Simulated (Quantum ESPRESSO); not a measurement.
# CdS (Hawleyite): zone-centre phonons, part 2 of 2

Aim: the zone-centre modes of CdS (Hawleyite).

Quantum ESPRESSO 7.5; DFT LDA, scalar-relativistic, plane waves, PseudoDojo norm-conserving pseudopotentials.

So far. Step 2 (A first look): A gap of 0.86 eV opens on this mesh, so the crystal is taken as an insulator; the start stands at -2.4 GPa. Step 4 (Self-consistent run for the response): The cell stands at 0.002 GPa, close enough for phonons. The relaxed cell has a = 5.760 Å (conventional setting).

### Step 5. Zone-centre response

At q = 0 one unit cell holds all displacements; symmetry groups them into irreducible representations that are solved one by one. The response to a field gives ε∞ and the Born charges, which polar modes need.

Contents of ph.in:

```
phonons
&inputph
   prefix = 'x'
   outdir = './tmp'
   fildyn = 'g.dyn'
   tr2_ph = 1.0d-18
   epsil = .true.
/
0.000000000000 0.000000000000 0.000000000000
```

Started as:

```
$ OMP_NUM_THREADS=1 mpirun -n 8 ph.x -nk 8 -in ph.in > ph.out
```

Output:

```text
[banners, grids, parts of the stress and lines that vanish by symmetry left out]
[banner, memory and clock lines left out]
Program PHONON v.7.5

     ./tmp/x.save/

     IMPORTANT: XC functional enforced from input :
     Exchange-correlation= PW
                           (   1   4   0   0   0   0   0)
     Any further DFT definition will be discarded
     Please, verify this is what you really want

     G-vector sticks info

     Reading collected, re-writing distributed wavefunctions in ./tmp/

     Number and degeneracy of irreps per q-point
       N         xq(1)         xq(2)         xq(3)   N irreps
       1   0.000000000   0.000000000   0.000000000       2
        3   3

     Calculation of q =    0.0000000   0.0000000   0.0000000

     phonons

     bravais-lattice index     =            2
     lattice parameter (alat)  =      10.8842  a.u.
     unit-cell volume          =     322.3471 (a.u.)^3
     number of atoms/cell      =            2
     number of atomic types    =            2
     kinetic-energy cut-off    =     112.0000  Ry
     charge density cut-off    =     448.0000  Ry
     convergence threshold     =      1.0E-18
     beta                      =       0.7000
     number of iterations used =            4
     Exchange-correlation= PW
                           (   1   4   0   0   0   0   0)

     celldm(1)=   10.88415  celldm(2)=    0.00000  celldm(3)=    0.00000
     celldm(4)=    0.00000  celldm(5)=    0.00000  celldm(6)=    0.00000

     crystal axes: (cart. coord. in units of alat)
               a(1) = ( -0.5000  0.0000  0.5000 )
               a(2) = (  0.0000  0.5000  0.5000 )
               a(3) = ( -0.5000  0.5000  0.0000 )

     reciprocal axes: (cart. coord. in units 2 pi/alat)
               b(1) = ( -1.0000 -1.0000  1.0000 )
               b(2) = (  1.0000  1.0000  1.0000 )
               b(3) = ( -1.0000  1.0000 -1.0000 )

     Atoms inside the unit cell:

     Cartesian axes

     site n.  atom      mass           positions (alat units)
        1  Cd    112.4140   tau(    1) = (    0.00000    0.00000    0.00000  )
        2  S      32.0600   tau(    2) = (   -0.25000    0.25000    0.25000  )

     Computing dynamical matrix for
                    q = (   0.0000000   0.0000000   0.0000000 )

     25 Sym.Ops. (with q -> -q+G )

     G cutoff = 1344.3348  (  51493 G-vectors)     FFT grid: ( 54, 54, 54)
     number of k points=    29
                       cart. coord. in units 2pi/alat
        k(    1) = (   0.0000000   0.0000000   0.0000000), wk =   0.0039062
        k(    2) = (  -0.1250000   0.1250000  -0.1250000), wk =   0.0312500
        k(    3) = (  -0.2500000   0.2500000  -0.2500000), wk =   0.0312500
        [... further k-points left out ...]

     PseudoPot. # 1 for Cd read from file:
     ./pseudo/Cd.upf
     Pseudo is Norm-conserving + core correction, Zval = 20.0
     Using radial grid of 1336 points,  6 beta functions with:
                l(1) =   0
                l(2) =   0
                l(3) =   1
                l(4) =   1
                l(5) =   2
                l(6) =   2

     PseudoPot. # 2 for S  read from file:
     ./pseudo/S.upf
     Pseudo is Norm-conserving + core correction, Zval =  6.0
     Using radial grid of 1132 points,  6 beta functions with:
                l(1) =   0
                l(2) =   0
                l(3) =   1
                l(4) =   1
                l(5) =   2
                l(6) =   2

     Mode symmetry, T_d (-43m)  point group:

     Electric field:
     Dielectric constant
     Born effective charges as d Force / d E

     Atomic displacements:
     There are    2 irreducible representations

     Representation     1      3 modes -  To be done

     Representation     2      3 modes -  To be done

     Alpha used in Ewald sum =   2.8000

     Electric Fields Calculation

      iter #   1   av.it.:   8.9
      thresh= 1.000E-02 alpha_mix =  0.700 |ddv_scf|^2 =  4.037E-08

      iter #   2   av.it.:  18.3
      thresh= 2.009E-05 alpha_mix =  0.700 |ddv_scf|^2 =  4.157E-09

      iter #   3   av.it.:  17.7
      thresh= 6.447E-06 alpha_mix =  0.700 |ddv_scf|^2 =  5.900E-11

      iter #   4   av.it.:  18.0
      thresh= 7.681E-07 alpha_mix =  0.700 |ddv_scf|^2 =  2.099E-12

      iter #   5   av.it.:  18.4
      thresh= 1.449E-07 alpha_mix =  0.700 |ddv_scf|^2 =  1.284E-13

      iter #   6   av.it.:  18.3
      thresh= 3.583E-08 alpha_mix =  0.700 |ddv_scf|^2 =  1.456E-15

      iter #   7   av.it.:  18.2
      thresh= 3.816E-09 alpha_mix =  0.700 |ddv_scf|^2 =  1.060E-17

      iter #   8   av.it.:  19.1
      thresh= 3.255E-10 alpha_mix =  0.700 |ddv_scf|^2 =  1.278E-19

     End of electric fields calculation

          Dielectric constant in cartesian axis

          (       7.557422260       0.000000000       0.000000000 )
          (       0.000000000       7.557422260       0.000000000 )
          (       0.000000000       0.000000000       7.557422260 )

          Effective charges (d Force / dE) in cartesian axis without acoustic sum rule applied (asr)

           atom    1  Cd    Mean Z*:        2.15980
      Ex  (        2.15980       -0.00000       -0.00000 )
      Ey  (       -0.00000        2.15980        0.00000 )
      Ez  (       -0.00000        0.00000        2.15980 )
           atom    2  S     Mean Z*:       -2.18879
      Ex  (       -2.18879        0.00000       -0.00000 )
      Ey  (        0.00000       -2.18879       -0.00000 )
      Ez  (       -0.00000       -0.00000       -2.18879 )

          Effective charges Sum: Mean:       -0.02898
             -0.02898        0.00000       -0.00000
              0.00000       -0.02898        0.00000
             -0.00000        0.00000       -0.02898

          Effective charges (d Force / dE) in cartesian axis with asr applied:
           atom    1  Cd    Mean Z*:        2.17429
      E*x (        2.17429       -0.00000       -0.00000 )
      E*y (       -0.00000        2.17429        0.00000 )
      E*z (       -0.00000        0.00000        2.17429 )
           atom    2  S     Mean Z*:       -2.17429
      E*x (       -2.17429        0.00000        0.00000 )
      E*y (        0.00000       -2.17429       -0.00000 )
      E*z (        0.00000       -0.00000       -2.17429 )

     Representation #   1 modes #   1   2   3

     Self-consistent Calculation

      iter #   1   av.it.:   8.6
      thresh= 1.000E-02 alpha_mix =  0.700 |ddv_scf|^2 =  7.135E-08

      iter #   2   av.it.:  18.2
      thresh= 2.671E-05 alpha_mix =  0.700 |ddv_scf|^2 =  9.813E-09

      iter #   3   av.it.:  17.9
      thresh= 9.906E-06 alpha_mix =  0.700 |ddv_scf|^2 =  7.666E-11

      iter #   4   av.it.:  18.0
      thresh= 8.756E-07 alpha_mix =  0.700 |ddv_scf|^2 =  9.988E-13

      iter #   5   av.it.:  18.5
      thresh= 9.994E-08 alpha_mix =  0.700 |ddv_scf|^2 =  6.083E-14

      iter #   6   av.it.:  18.5
      thresh= 2.466E-08 alpha_mix =  0.700 |ddv_scf|^2 =  3.438E-16

[...]
End of self-consistent calculation

     Convergence has been achieved

     Representation #   2 modes #   4   5   6

     Self-consistent Calculation

[...]
iter #   2   av.it.:  19.2
      thresh= 1.957E-04 alpha_mix =  0.700 |ddv_scf|^2 =  5.786E-07

      iter #   3   av.it.:  18.8
      thresh= 7.606E-05 alpha_mix =  0.700 |ddv_scf|^2 =  1.229E-09

      iter #   4   av.it.:  19.0
      thresh= 3.506E-06 alpha_mix =  0.700 |ddv_scf|^2 =  1.134E-10

      iter #   5   av.it.:  19.1
      thresh= 1.065E-06 alpha_mix =  0.700 |ddv_scf|^2 =  2.421E-13

      iter #   6   av.it.:  19.4
      thresh= 4.920E-08 alpha_mix =  0.700 |ddv_scf|^2 =  2.112E-15

      iter #   7   av.it.:  19.0
      thresh= 4.596E-09 alpha_mix =  0.700 |ddv_scf|^2 =  6.385E-17

      iter #   8   av.it.:  18.9
      thresh= 7.990E-10 alpha_mix =  0.700 |ddv_scf|^2 =  5.465E-19

     End of self-consistent calculation

     Convergence has been achieved

     Number of q in the star =    1
     List of q in the star:
          1   0.000000000   0.000000000   0.000000000

          Dielectric constant in cartesian axis

          (       7.557422260       0.000000000       0.000000000 )
          (       0.000000000       7.557422260       0.000000000 )
          (       0.000000000       0.000000000       7.557422260 )

          Effective charges (d Force / dE) in cartesian axis without acoustic sum rule applied (asr)

           atom    1  Cd    Mean Z*:        2.15980
      Ex  (        2.15980       -0.00000       -0.00000 )
      Ey  (       -0.00000        2.15980        0.00000 )
      Ez  (       -0.00000        0.00000        2.15980 )
           atom    2  S     Mean Z*:       -2.18879
      Ex  (       -2.18879        0.00000       -0.00000 )
      Ey  (        0.00000       -2.18879       -0.00000 )
      Ez  (       -0.00000       -0.00000       -2.18879 )

          Effective charges Sum: Mean:       -0.02898
             -0.02898        0.00000       -0.00000
              0.00000       -0.02898        0.00000
             -0.00000        0.00000       -0.02898

          Effective charges (d Force / dE) in cartesian axis with asr applied:
           atom    1  Cd    Mean Z*:        2.17429
      E*x (        2.17429       -0.00000       -0.00000 )
      E*y (       -0.00000        2.17429        0.00000 )
      E*z (       -0.00000        0.00000        2.17429 )
           atom    2  S     Mean Z*:       -2.17429
      E*x (       -2.17429        0.00000        0.00000 )
      E*y (        0.00000       -2.17429       -0.00000 )
      E*z (        0.00000       -0.00000       -2.17429 )

     Diagonalizing the dynamical matrix

     q = (    0.000000000   0.000000000   0.000000000 )

 **************************************************************************
     freq (    1) =       0.025169 [THz] =       0.839542 [cm-1]
     freq (    2) =       0.025169 [THz] =       0.839542 [cm-1]
     freq (    3) =       0.025169 [THz] =       0.839542 [cm-1]
     freq (    4) =       7.311949 [THz] =     243.900371 [cm-1]
     freq (    5) =       7.311949 [THz] =     243.900371 [cm-1]
     freq (    6) =       7.311949 [THz] =     243.900371 [cm-1]
 **************************************************************************

     Mode symmetry, T_d (-43m)  point group:

     freq (   1-   3) =          0.8  [cm-1]   --> T_2  G_15 P_4   I+R
     freq (   4-   6) =        243.9  [cm-1]   --> T_2  G_15 P_4   I+R
```

The job ended after 5.6 min (8 MPI ranks of Arm Neoverse V1, shared host).

Numbers from this step:

```yaml
miss_of_the_charge_sum_rule: 0.02899 e
largest_acoustic_frequency_at_the_zone_centre_before_the_sum_rule: 0.84 cm⁻¹
highest_optical_zone_centre_mode_no_lo_to_term: 243.9 cm⁻¹
lowest_optical_zone_centre_mode: 243.9 cm⁻¹
mean_high_frequency_dielectric_constant: 7.557
largest_born_charge_in_size_third_of_the_trace: 2.189 e
```

Born charge (rows field, columns displacement), before the sum rule (e), principal values of the symmetric part by kind of site:

| atom | atoms with these values | low | middle | high | mean |
| --- | --- | --- | --- | --- | --- |
| Cd1 | 1 | 2.16 | 2.16 | 2.16 | 2.16 |
| S2 | 1 | -2.19 | -2.19 | -2.19 | -2.19 |

In full for Cd1:

```
2.16 0.00 0.00
0.00 2.16 0.00
0.00 0.00 2.16
```

High-frequency dielectric tensor:

```
7.56 0.00 0.00
0.00 7.56 0.00
0.00 0.00 7.56
```

The acoustic modes at Γ come out as far as 0.8 cm⁻¹ from zero, where they should vanish, a small numerical error; the Born charges miss their sum rule by 0.029 e, which is fair.

### Step 6. Modes with the sum rule

A rigid shift of the crystal must cost nothing, but grids and finite bases break this; the acoustic sum rule is imposed before the matrix is diagonalised again. With Born charges the intensities follow, and the static dielectric tensor.

Contents of dynmat.in:

```
&input
   fildyn = 'g.dyn'
   asr = 'simple'
   fileig = 'dynmat.eig'
   lperm = .true.
/
```

Started as:

```
$ dynmat.x -in dynmat.in > dynmat.out
```

Output:

```text
[banner, memory and clock lines left out]
Program DYNMAT v.7.5

     Reading Dynamical Matrix from file g.dyn
     ...Force constants read
     ...epsilon and Z* read
     A direction for q was not specified:TO-LO splitting will be absent

     Polarizability (A^3 units)
     multiply by 0.313892 for Clausius-Mossotti correction
        24.925877    0.000000    0.000000
         0.000000   24.925877    0.000000
         0.000000    0.000000   24.925877

     IR activities are in (D/A)^2/amu units

# mode   [cm-1]    [THz]      IR
    1      0.00    0.0000    0.0000
    2      0.00    0.0000    0.0000
    3      0.00    0.0000    0.0000
    4    243.90    7.3120    4.3723
    5    243.90    7.3120    4.3723
    6    243.90    7.3120    4.3723

Electronic dielectric permittivity tensor (relative, adimensional)
         7.557422    0.000000    0.000000
         0.000000    7.557422    0.000000
         0.000000    0.000000    7.557422

 ... with zone-center polar mode contributions
        10.839193    0.000000    0.000000
         0.000000   10.839193    0.000000
         0.000000    0.000000   10.839193
```

Run time: 0.45 s. Hardware: 1 thread.

Read from the output:

- mean static dielectric constant: 10.84

Unit eigenvectors of the mass-weighted matrix after the sum rule; no LO-TO term. Modes at Γ, with each element's share of the kinetic energy:

| mode | frequency (cm⁻¹) | symmetry | Cd % | S % |
| --- | --- | --- | --- | --- |
| 1 | 0.0 | acoustic | 78 | 22 |
| 2 | 0.0 | acoustic | 78 | 22 |
| 3 | 0.0 | acoustic | 78 | 22 |
| 4 | 243.9 | T2 | 22 | 78 |
| 5 | 243.9 | T2 | 22 | 78 |
| 6 | 243.9 | T2 | 22 | 78 |

Displacements in mode 6 (243.9 cm⁻¹), the largest set to 1:
```
Cd1  0.00 -0.29  0.00
S2   0.00  1.00  0.00
```

Degenerate modes summed, no LO-TO term. Lines of the infrared spectrum (strongest = 100):

| position (cm⁻¹) | lines merged | label | IR intensity, relative |
| --- | --- | --- | --- |
| 244 | 3 | T2 | 100 |

Static dielectric tensor (ions relaxed, fixed cell):

```
10.84  0.00  0.00
 0.00 10.84  0.00
 0.00  0.00 10.84
```

The rule moves no optical mode by more than 0.1 cm⁻¹.

### Step 7. The LO-TO splitting (1 0 0)

A longitudinal polar mode sets up a macroscopic field that stiffens it; the term hangs on the direction from which q goes to zero.

Contents of dynmat.in:

```
&input
   fildyn = 'g.dyn'
   asr = 'simple'
   fileig = 'dynmat.eig'
   q(1) = 1.0
   q(2) = 0.0
   q(3) = 0.0
/
```

Started as:

```
$ dynmat.x -in dynmat.in > dynmat.out
```

Output:

```text
[banner, memory and clock lines left out]
Program DYNMAT v.7.5

     Reading Dynamical Matrix from file g.dyn
     ...Force constants read
     ...epsilon and Z* read

     Polarizability (A^3 units)
     multiply by 0.313892 for Clausius-Mossotti correction
        24.925877    0.000000    0.000000
         0.000000   24.925877    0.000000
         0.000000    0.000000   24.925877

     IR activities are in (D/A)^2/amu units

# mode   [cm-1]    [THz]      IR
    1     -0.00   -0.0000    0.0000
    2      0.00    0.0000    0.0000
    3      0.00    0.0000    0.0000
    4    243.90    7.3120    4.3723
    5    243.90    7.3120    4.3723
    6    292.10    8.7568    4.3723
```

Run time: 0.45 s. Hardware: 1 thread.

Read from the output:

| Property | Result |
| --- | --- |
| highest mode moved by the LO-TO term | 292.1 cm⁻¹ |

Zone-centre frequencies as printed; negative means imaginary. Modes:

| mode | frequency (cm⁻¹) |
| --- | --- |
| 1 | 0 |
| 2 | 0 |
| 3 | 0 |
| 4 | 243.9 |
| 5 | 243.9 |
| 6 | 292.1 |

The field moves one mode, from 244 to 292 cm⁻¹; the others stay.

### Step 8. Summary of results

```json
{
 "space group after relaxation": "F-43m",
 "volume per atom": "23.9 Å³",
 "gap on the k-mesh": "0.942 eV",
 "highest optical zone-centre mode (no LO-TO term)": "243.9 cm⁻¹",
 "highest mode moved by the LO-TO term (probably not converged in the k mesh)": "292.1 cm⁻¹",
 "mean high-frequency dielectric constant (probably not converged in the k mesh)": "7.56",
 "largest Born charge in size (third of the trace) (probably not converged in the k mesh)": "2.19 e",
 "mean static dielectric constant (probably not converged in the k mesh)": "10.8",
 "imaginary optical modes at the zone centre (no q mesh in this session)": "none"
}
```

In words: At the LDA level the optical modes of CdS (Hawleyite) at the zone centre (no LO-TO term) lie at 244 cm⁻¹. Along the directions run, the highest mode that the macroscopic field moves lies at 292 cm⁻¹. Lattice motion raises the mean dielectric constant from 7.557 to 10.84. ε∞, the Born charges and what follows from them are probably not converged in the k mesh. The Lyddane-Sachs-Teller relation holds: (ωLO/ωTO)² is 1.43 and ε₀/ε∞ is 1.43. These are harmonic frequencies at zero temperature: anharmonic shifts and linewidths and thermal expansion are left out.

[Host names and launcher messages were left out of these logs when they were recorded.]

[Logs are printed without paths, hosts, clocks, repeated set-up lines and the standing remarks that a program may print on its own settings, such as how far it seeks lower states.]

[Hosts, paths, dates, database ids (printed as entryN), source tags and the programs' standing remarks are cut or masked in the printed files.]
